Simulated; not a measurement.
# The self-interstitial P_i (4-fold void) in BP (F-43m) at charge +1, part 2 of 2

One charge state (+1) of a self-interstitial in BP (F-43m), run in a cell of 54 host atoms with 1 P put in.

Plane-wave PAW DFT, r2SCAN and PBEsol; relaxation and single points of a defect supercell at fixed charge in a uniform background.

So far: The starting structure; Relaxation, r2SCAN.

## (3) Levels and charges at this geometry

Level of this step: plane-wave PAW DFT, r2SCAN; single point of a charged defect supercell on the structure relaxed with r2SCAN.

This run also reports how far each state near the gap is spread.

File qp1.point/input.yaml:

```yaml
crystal:
  checkpoint: "../qp1.relax.run"
  host: checkpoint
total_charge: 1
basis:
  ecutwfc: 500
  xc_grid: 2
hamiltonian:
  xc: r2scan
kpoints:
  mp_grid: { grid: [2, 2, 2], shift: [0.5, 0.5, 0.5] }
scf:
  occupations: { method: fixed }
  max_iter: 80
output:
  forces: true
  eigenvalues: true
  charged_corrections:
    epsilon: 9.31
    static_epsilon: 9.42
    defect_position: [0.75, 0.083333, 0.75]
  eigenstates: { localisation: true }
  populations: true
  band_densities: [{ bands: [v1, v1] }, { bands: [c1, c1] }]
  write_density: true
  write_potential: true
  volumetric_format: npy
checkpoint:
  read: "../qp1.relax.run"
  write: "../qp1.point.run"
  compress: false
  write_wavefunctions: false
  write_every: 100000
```

Started as:

```bash
dft run input.yaml --threads 4 --pin off --max-ram 7536MiB --backend cpu --events-out ev --progress --plain --runs-dir out
```

Numbers of over 12 decimals in the logs are rounded to 6 here.

The program printed:

```text
[...]
crystal.checkpoint: the structure is that of <dir>, a `relax` run, at its step 10: its result, under r2scan at a charge of 1 e; 55 atoms read, 0 with a starting moment; crystal.structure_sha256 for this input is
[...]
Crystal: 55 atoms, lattice volume = 630.197 Å³
Basis set: ecut = 500 eV, 16049 PW (Γ), exchange–correlation on 144×144×144 points (8 copies of the dense FFT grid, shifted against one another)
Bands: 165, of which v1, the nominal top of the filled ones, is band 110 counted from 1 (109 counted from 0)
Symmetry: 1 space group operations
[...]
k-points: 4 of 8 (time reversal used)
[...]
SCF iter   1: F=—  HF=-25511.148285 eV  |F-HF|=—  |Δ(HF+E_count)|=         —  Δρ=1.70e-6  dr2=1.35e-8  dr2_τ=2.47e-10  ethr=1.94e-11  ⟨swp⟩=3.0  Hψ=1548  notcnv=0
[...]
SCF iter   2: F=-25511.148285 eV  HF=-25511.148285 eV  |F-HF|=2.98e-9  |Δ(HF+E_count)|=   4.83e-9  Δρ=1.07e-6  dr2=5.35e-9  dr2_τ=7.50e-11  ethr=6.13e-12  ⟨swp⟩=8.8  Hψ=3115  notcnv=0
SCF 1 converged in 2 iterations: F = -25511.148285 eV  dr2 = 5.35e-9
[...]
SCF converged after 2 iterations
Free energy (F): -25511.148285 eV
[...]
Internal energy: -25511.148285 eV  (E = F + TS)
E sigma→0 (E₀):  -25511.148285 eV
Fermi energy:    9.851721 eV
[...]
--- Forces (eV/Å), atoms counted from 1 ---
  atom   1  B      0.00094672     0.00068090     0.00180837
  atom   2  P     -0.00030841    -0.00018077    -0.00075003
  [... 2 atoms left out ...]
  atom   5  B     -0.00107352     0.00019910     0.00163833
  [... 16 atoms left out ...]
  atom  22  P     -0.00072887     0.00072278    -0.00194393
  [... 13 atoms left out ...]
  atom  36  P     -0.00041086    -0.00101301    -0.00019880
  atom  37  B      0.00566335     0.00459536    -0.00406539
  [... 2 atoms left out ...]
  atom  40  P     -0.00836663    -0.00972370     0.00049169
  atom  41  B      0.00039070     0.00077669     0.00031838
  [... 5 atoms left out ...]
  atom  47  B      0.00276813    -0.00332643     0.00623858
  [... 4 atoms left out ...]
  atom  52  P      0.00103046    -0.00074846    -0.00146252
  [... 1 atom left out ...]
  atom  54  P     -0.00354595    -0.00253822    -0.00695154
  atom  55  P     -0.00230743     0.00377176     0.00365495
  max |Σ_I F_I| component: 9.85e-4 eV/Å
--- Charged-cell corrections in eV (Makov–Payne, q = +1.000 e, ε = 9.310 of the electrons, 9.420 with the ions) ---
[...]
E_corr1          = +0.260527  (monopole, q²α_M/2εL)
  F Makov-Payne    = n/a  (the rows are of the electrons' constant alone; dft place-levels tells what screens the charge)
[...]
--- Band table (eV) ---
[...]
[... further k-points left out ...]
--- Löwdin populations: 55 sites ---
  site symbol       q [e]
     0      B      3.6975
     1      P      4.2075
  [... 2 atoms left out ...]
     4      B      3.5966
  [... 16 atoms left out ...]
    21      P      4.2135
  [... 13 atoms left out ...]
    35      P      4.2135
    36      B      3.5938
  [... 2 atoms left out ...]
    39      P      4.2006
    40      B      3.6925
  [... 5 atoms left out ...]
    46      B      3.5939
  [... 4 atoms left out ...]
    51      P      4.2146
  [... 1 atom left out ...]
    53      P      4.2006
    54      P      4.5792
  spilling = 0.009901 (of n_electrons = 220.000000)
--- Band densities, each state counted as filled ---
  window                                       electrons  max residual (eV)  cut levels
  bands: [v1, v1]                               2.000000             3.2e-9           0
  bands: [c1, c1]                               2.000000             2.0e-5           0
```

It took 33 s on 4 threads of Arm Neoverse V1, shared host; peak memory 2.6 GiB.

From eigenstates.tsv, first k-point; energies on the run's zero. The participation number counts the atoms that a state is spread over, of 55; bands count from 0.

| spin | band | energy (eV) | occupation | participation | largest share on | share |
| --- | --- | --- | --- | --- | --- | --- |
| both | 104 | 8.273 | 2.00 | 52.4 | B17 | 0.03 |
| both | 105 | 8.350 | 2.00 | 49.4 | B33 | 0.04 |
| both | 106 | 9.008 | 2.00 | 13.5 | P55 | 0.21 |
| both | 107 | 9.209 | 2.00 | 52.2 | B33 | 0.03 |
| both | 108 | 9.210 | 2.00 | 52.2 | B33 | 0.02 |
| both | 109 | 9.332 | 2.00 | 8.8 | P55 | 0.31 |
| both | 110 | 10.690 | 0.00 | 20.9 | P24 | 0.15 |
| both | 111 | 10.709 | 0.00 | 21.8 | P40 | 0.12 |
| both | 112 | 11.211 | 0.00 | 30.6 | B47 | 0.07 |
| both | 113 | 11.219 | 0.00 | 31.2 | B5 | 0.08 |
| both | 114 | 11.672 | 0.00 | 49.4 | P44 | 0.03 |

Under r2SCAN at the first k-point of a 2×2×2 shifted mesh, the highest filled state is spread over 9 of 55 atoms, and the lowest empty one, 1.36 eV above it, is spread over 21 of 55 atoms.

Valence electrons by atom (Löwdin), nearest atoms first, with the excess over far atoms of the same element, which can also hold differences between inequivalent host sites (the log counts sites from 0):

| atom | distance from the centre (Å) | electrons | excess |
| --- | --- | --- | --- |
| P55 | 0.88 | 4.579 | 0.362 |
| B41 | 1.98 | 3.693 | 0.008 |
| B5 | 2.01 | 3.597 | -0.088 |
| B47 | 2.02 | 3.594 | -0.090 |
| B37 | 2.02 | 3.594 | -0.090 |
| P52 | 2.32 | 4.215 | -0.003 |
| P22 | 2.33 | 4.213 | -0.004 |
| P36 | 2.33 | 4.213 | -0.004 |

Smooth density of the highest filled band in the ac plane at fractional y = 0.083, through the centre, with atoms of P within 0.45 Å of it.

Values in units of 1e-2 Å⁻³, 13 rows by 16 columns, each cell a mean:
```
0.6 0.2 0.0 0.0 0.0 0.1 0.1 0.1 0.3 1.1 1.9 0.8 1.5 1.2 0.3 0.4
0.2 0.2 0.1 0.0 0.0 0.0 0.1 0.1 0.1 0.2 0.7 2.2 5.4 9.1 3.2 0.3
0.1 0.1 0.1 0.0 0.0 0.0 0.0 0.1 0.1 0.1 0.8 5.2 5.8 6.5 6.3 1.0
0.3 0.1 0.0 0.0 0.0 0.0 0.0 0.0 0.0 0.1 0.3 2.0 6.0 4.5 1.8 0.7
1.7 0.4 0.1 0.1 0.1 0.1 0.0 0.0 0.0 0.1 0.2 0.3 0.6 0.8 0.7 2.1
1.2 0.5 0.2 0.1 0.1 0.1 0.0 0.0 0.0 0.0 0.1 0.1 0.1 0.1 0.2 0.9
0.2 0.2 0.2 0.2 0.1 0.0 0.0 0.0 0.0 0.0 0.0 0.0 0.1 0.1 0.1 0.2
0.1 0.1 0.2 0.2 0.2 0.1 0.1 0.0 0.0 0.0 0.0 0.0 0.0 0.1 0.1 0.1
0.1 0.0 0.1 0.1 0.2 0.2 0.1 0.0 0.0 0.1 0.1 0.0 0.0 0.0 0.1 0.1
0.1 0.0 0.0 0.0 0.0 0.2 0.2 0.1 0.1 0.1 0.1 0.0 0.0 0.0 0.0 0.0
0.0 0.0 0.1 0.1 0.0 0.1 0.2 0.2 0.2 0.1 0.0 0.0 0.0 0.1 0.1 0.0
0.0 0.0 0.0 0.0 0.0 0.0 0.1 0.2 0.3 0.3 0.2 0.1 0.1 0.1 0.2 0.1
0.2 0.0 0.0 0.0 0.1 0.1 0.0 0.1 0.4 1.4 1.4 0.4 0.1 0.1 0.3 0.5
```
Columns run along a (9.6 Å), rows up along c (9.6 Å). Atoms in or near the plane, at fractional coordinates: P at (0.79, 0.79).

Smooth density of the lowest empty band in the ac plane at fractional y = 0.083, through the centre, with atoms of P within 0.45 Å of it.

Ten steps, logarithmic in the rise over the least value, from '_' (0.000 Å⁻³) to '@' (0.063 Å⁻³), each cell a mean:
```
--::::....__....::--------====++**####**==::......::::
--------::....::::----------====++##%%@@%%**==::..::::
::::::----::....::::::::::------==**%%@@@@%%##++--....
......::----::............::----::==##@@@@@@%%##++::..
__......::::::..__________..::::::..==########%%##==__
__....__....::....__________..::....::==****%%@@%%**::
::::....____......____________........::==**%%@@@@##++
==--::::..____......__________________..::--++##%%##**
++==--::....____..::............______......::==**##**
**++==--::........::::....::::::..__....::::::--==++**
++++==--::::........::::::::::::::..__..::----====++++
====--::::................::::::::..____..::----======
----::::....................::::....______..::::------
::::................................__________..::::::
....____........::::::........::....__________..::::::
..______..::::::::----::::....::::......______..::::::
..______..::::::..::----::::::::......::....__..::::::
............::::..::------::::::..__..::::::..........
....................::------::::..____..::::::::......
__..................::::----::::::..__....::----::..__
__............______..::--------::::........::----::..
..............______..::----====----::::......::::::::
....__........____....::--====++++==--::........::::::
::....______..__..::::::--==++++++++++--..____....::::
```
Columns run along a (9.6 Å), rows up along c (9.6 Å). Atoms in or near the plane, at fractional coordinates: P at (0.79, 0.79).

Electrostatic potential energy in the ac plane at fractional y = 0.083, through the centre, with atoms of P within 0.45 Å of it. With pseudopotentials it is smooth inside the atoms' cores, unlike the true potential.

Ten even steps from '0' (-7 eV) to '9' (13 eV), each cell a mean:
```
378999730379998742578999741
468999864468999865445789875
788988888778988887510147998
999988899999988898600003799
999999899999999899720000489
999999889999999889961000279
999998767899998777897300257
789998633689998633689865445
479999730279999730379998742
468999864468999864468998864
778888888778888887778988887
889988899999988899999988899
999998899999998899999999899
999999889999999889999999889
899998767899998767899998777
689998633689998633689998643
379999730379999730278999730
468999864468988874468999864
778888888778888888778988888
999988899999988899999988899
999999899999998899999999899
999999889999999889999999889
899998777899998778999998777
689998633689998645789998743
```
Columns run along a (9.6 Å; values clipped at the 3rd and 97th percentile), rows up along c (9.6 Å). Atoms in or near the plane, at fractional coordinates: P at (0.79, 0.79).

## (4) Single point, PBEsol

PBEsol on the same structure is run to see how far the result rests on the functional, though not on the errors that semilocal functionals share.

File qp1.pbesol/input.yaml:

```yaml
crystal:
  checkpoint: "../qp1.relax.run"
  host: checkpoint
total_charge: 1
basis:
  ecutwfc: 420
  xc_grid: 2
hamiltonian:
  xc: pbesol
kpoints:
  mp_grid: { grid: [2, 2, 2], shift: [0.5, 0.5, 0.5] }
scf:
  occupations: { method: fermi_dirac, width: 0.01 }
  max_iter: 80
output:
  forces: true
  eigenvalues: true
  charged_corrections:
    epsilon: 9.31
    static_epsilon: 9.42
    defect_position: [0.75, 0.083333, 0.75]
checkpoint:
  write: "../qp1.pbesol.run"
  compress: false
  write_wavefunctions: false
  write_every: 100000
```

The program printed:

```text
[...]
Crystal: 55 atoms, lattice volume = 630.197 Å³
Basis set: ecut = 420 eV, 12339 PW (Γ), exchange–correlation on 144×144×144 points (8 copies of the dense FFT grid, shifted against one another)
Bands: 165, of which v1, the nominal top of the filled ones, is band 110 counted from 1 (109 counted from 0)
Symmetry: 1 space group operations
[...]
k-points: 4 of 8 (time reversal used)
[...]
SCF iter   1: F=—  HF=-24869.447436 eV  |F-HF|=—  |Δ(HF+E_count)|=         —  Δρ=5.62e-3  dr2=3.39e-1  ethr=1.77e-3  ⟨swp⟩=8.0  Hψ=3384  notcnv=0  defer=82
[...]
SCF iter   3: F=—  HF=-24869.347953 eV  |F-HF|=—  |Δ(HF+E_count)|=   1.68e-2  Δρ=5.93e-4  dr2=2.62e-3  ethr=2.78e-5  ⟨swp⟩=3.0  Hψ=977  notcnv=0  defer=36
[...]
--- Forces (eV/Å), atoms counted from 1 ---
  atom   1  B      0.02047688    -0.03954690     0.02077048
  atom   2  P      0.00335175     0.07042811     0.00311769
  [... 2 atoms left out ...]
  atom   5  B      0.04659733     0.00600202     0.00729080
  [... 16 atoms left out ...]
  atom  22  P     -0.03411193     0.00370700    -0.03586836
  [... 13 atoms left out ...]
  atom  36  P     -0.03387248    -0.03508107     0.00280319
  atom  37  B      0.01327510     0.01127249     0.04231340
  [... 2 atoms left out ...]
  atom  40  P     -0.06551383    -0.06449766     0.22437300
  atom  41  B      0.04798323     0.04797276     0.04755769
  [... 5 atoms left out ...]
  atom  47  B      0.01049678     0.04302687     0.01275627
  [... 4 atoms left out ...]
  atom  52  P      0.00480030    -0.03315017    -0.03383038
  [... 1 atom left out ...]
  atom  54  P     -0.06102970     0.22153118    -0.06169974
  atom  55  P     -0.11212796    -0.09513186    -0.09523638
  max |Σ_I F_I| component: 1.38e-5 eV/Å
[...]
E_corr1          = +0.260527  (monopole, q²α_M/2εL)
[...]
--- Band table (eV) ---
[...]
[... further k-points left out ...]
[key lines of the parts left out:]
SCF converged after 7 iterations
Free energy (F): -24869.348039 eV
Fermi energy:    10.082163 eV
```

Elapsed: 24 s, on 4 threads; peak memory 2.1 GiB; 93 s of CPU time.

The column dr2 measures how far the density is from self-consistency, as an energy; F and HF (Harris–Foulkes) agree once it is small.

Under PBEsol at a 2×2×2 shifted mesh the largest force component on this structure is 0.23 eV/Å, so it isn't at rest in these settings. Filled and empty levels lie 0.75 eV apart, against 0.84 eV under r2SCAN at the same k-points.

## (5) Outcome

- charge: +1
- total moment: none, the run has no spin polarisation
- energy gained in the first finished relaxation of this state as set up: 3.87 eV, from the start as set up
- largest displacement from the places given at the start (r2SCAN): 0.88 Å
- neighbours of P55 (r2SCAN): B 1.96, B 1.96, B 1.97, P 2.13, P 2.14, P 2.14 Å
- highest filled state at the first k-point: spread over 9 of 55 atoms
- lowest empty state at the first k-point: 1.36 eV above it, spread over 21 of 55 atoms

In words: At charge +1 the cell relaxes by 3.87 eV from its start (a figure that depends in part on that start) in its first finished relaxation; after the last one (r2SCAN) atoms stand up to 0.88 Å from the places given at the start; at the first k-point the highest filled state is spread over 9 of 55 atoms and the lowest empty one lies 1.36 eV above it. The energy fell by 3.873 eV from the randomly displaced start; against the sites as typed, P55 ends farthest off, by 0.88 Å, once the mean shift is taken out. P55 ends 0.88 Å from where it was put, so the defect's name tells the start alone. Limits: r2SCAN makes the gap too small and tends to spread out bound carriers.

[Logs are printed without paths, hosts, clocks, repeated set-up lines and the standing remarks that a program may print on its own settings, such as how far it seeks lower states.]

[Hosts, paths, dates, database ids (printed as entryN), source tags and the programs' standing remarks are cut or masked in the printed files.]

[A defect's name tells the site on which it was built; relaxed atoms can leave that site.]

[For some hosts the program warned that the k-mesh of the response run may be too coarse for force constants and the static dielectric constant; such warnings are not shown here.]
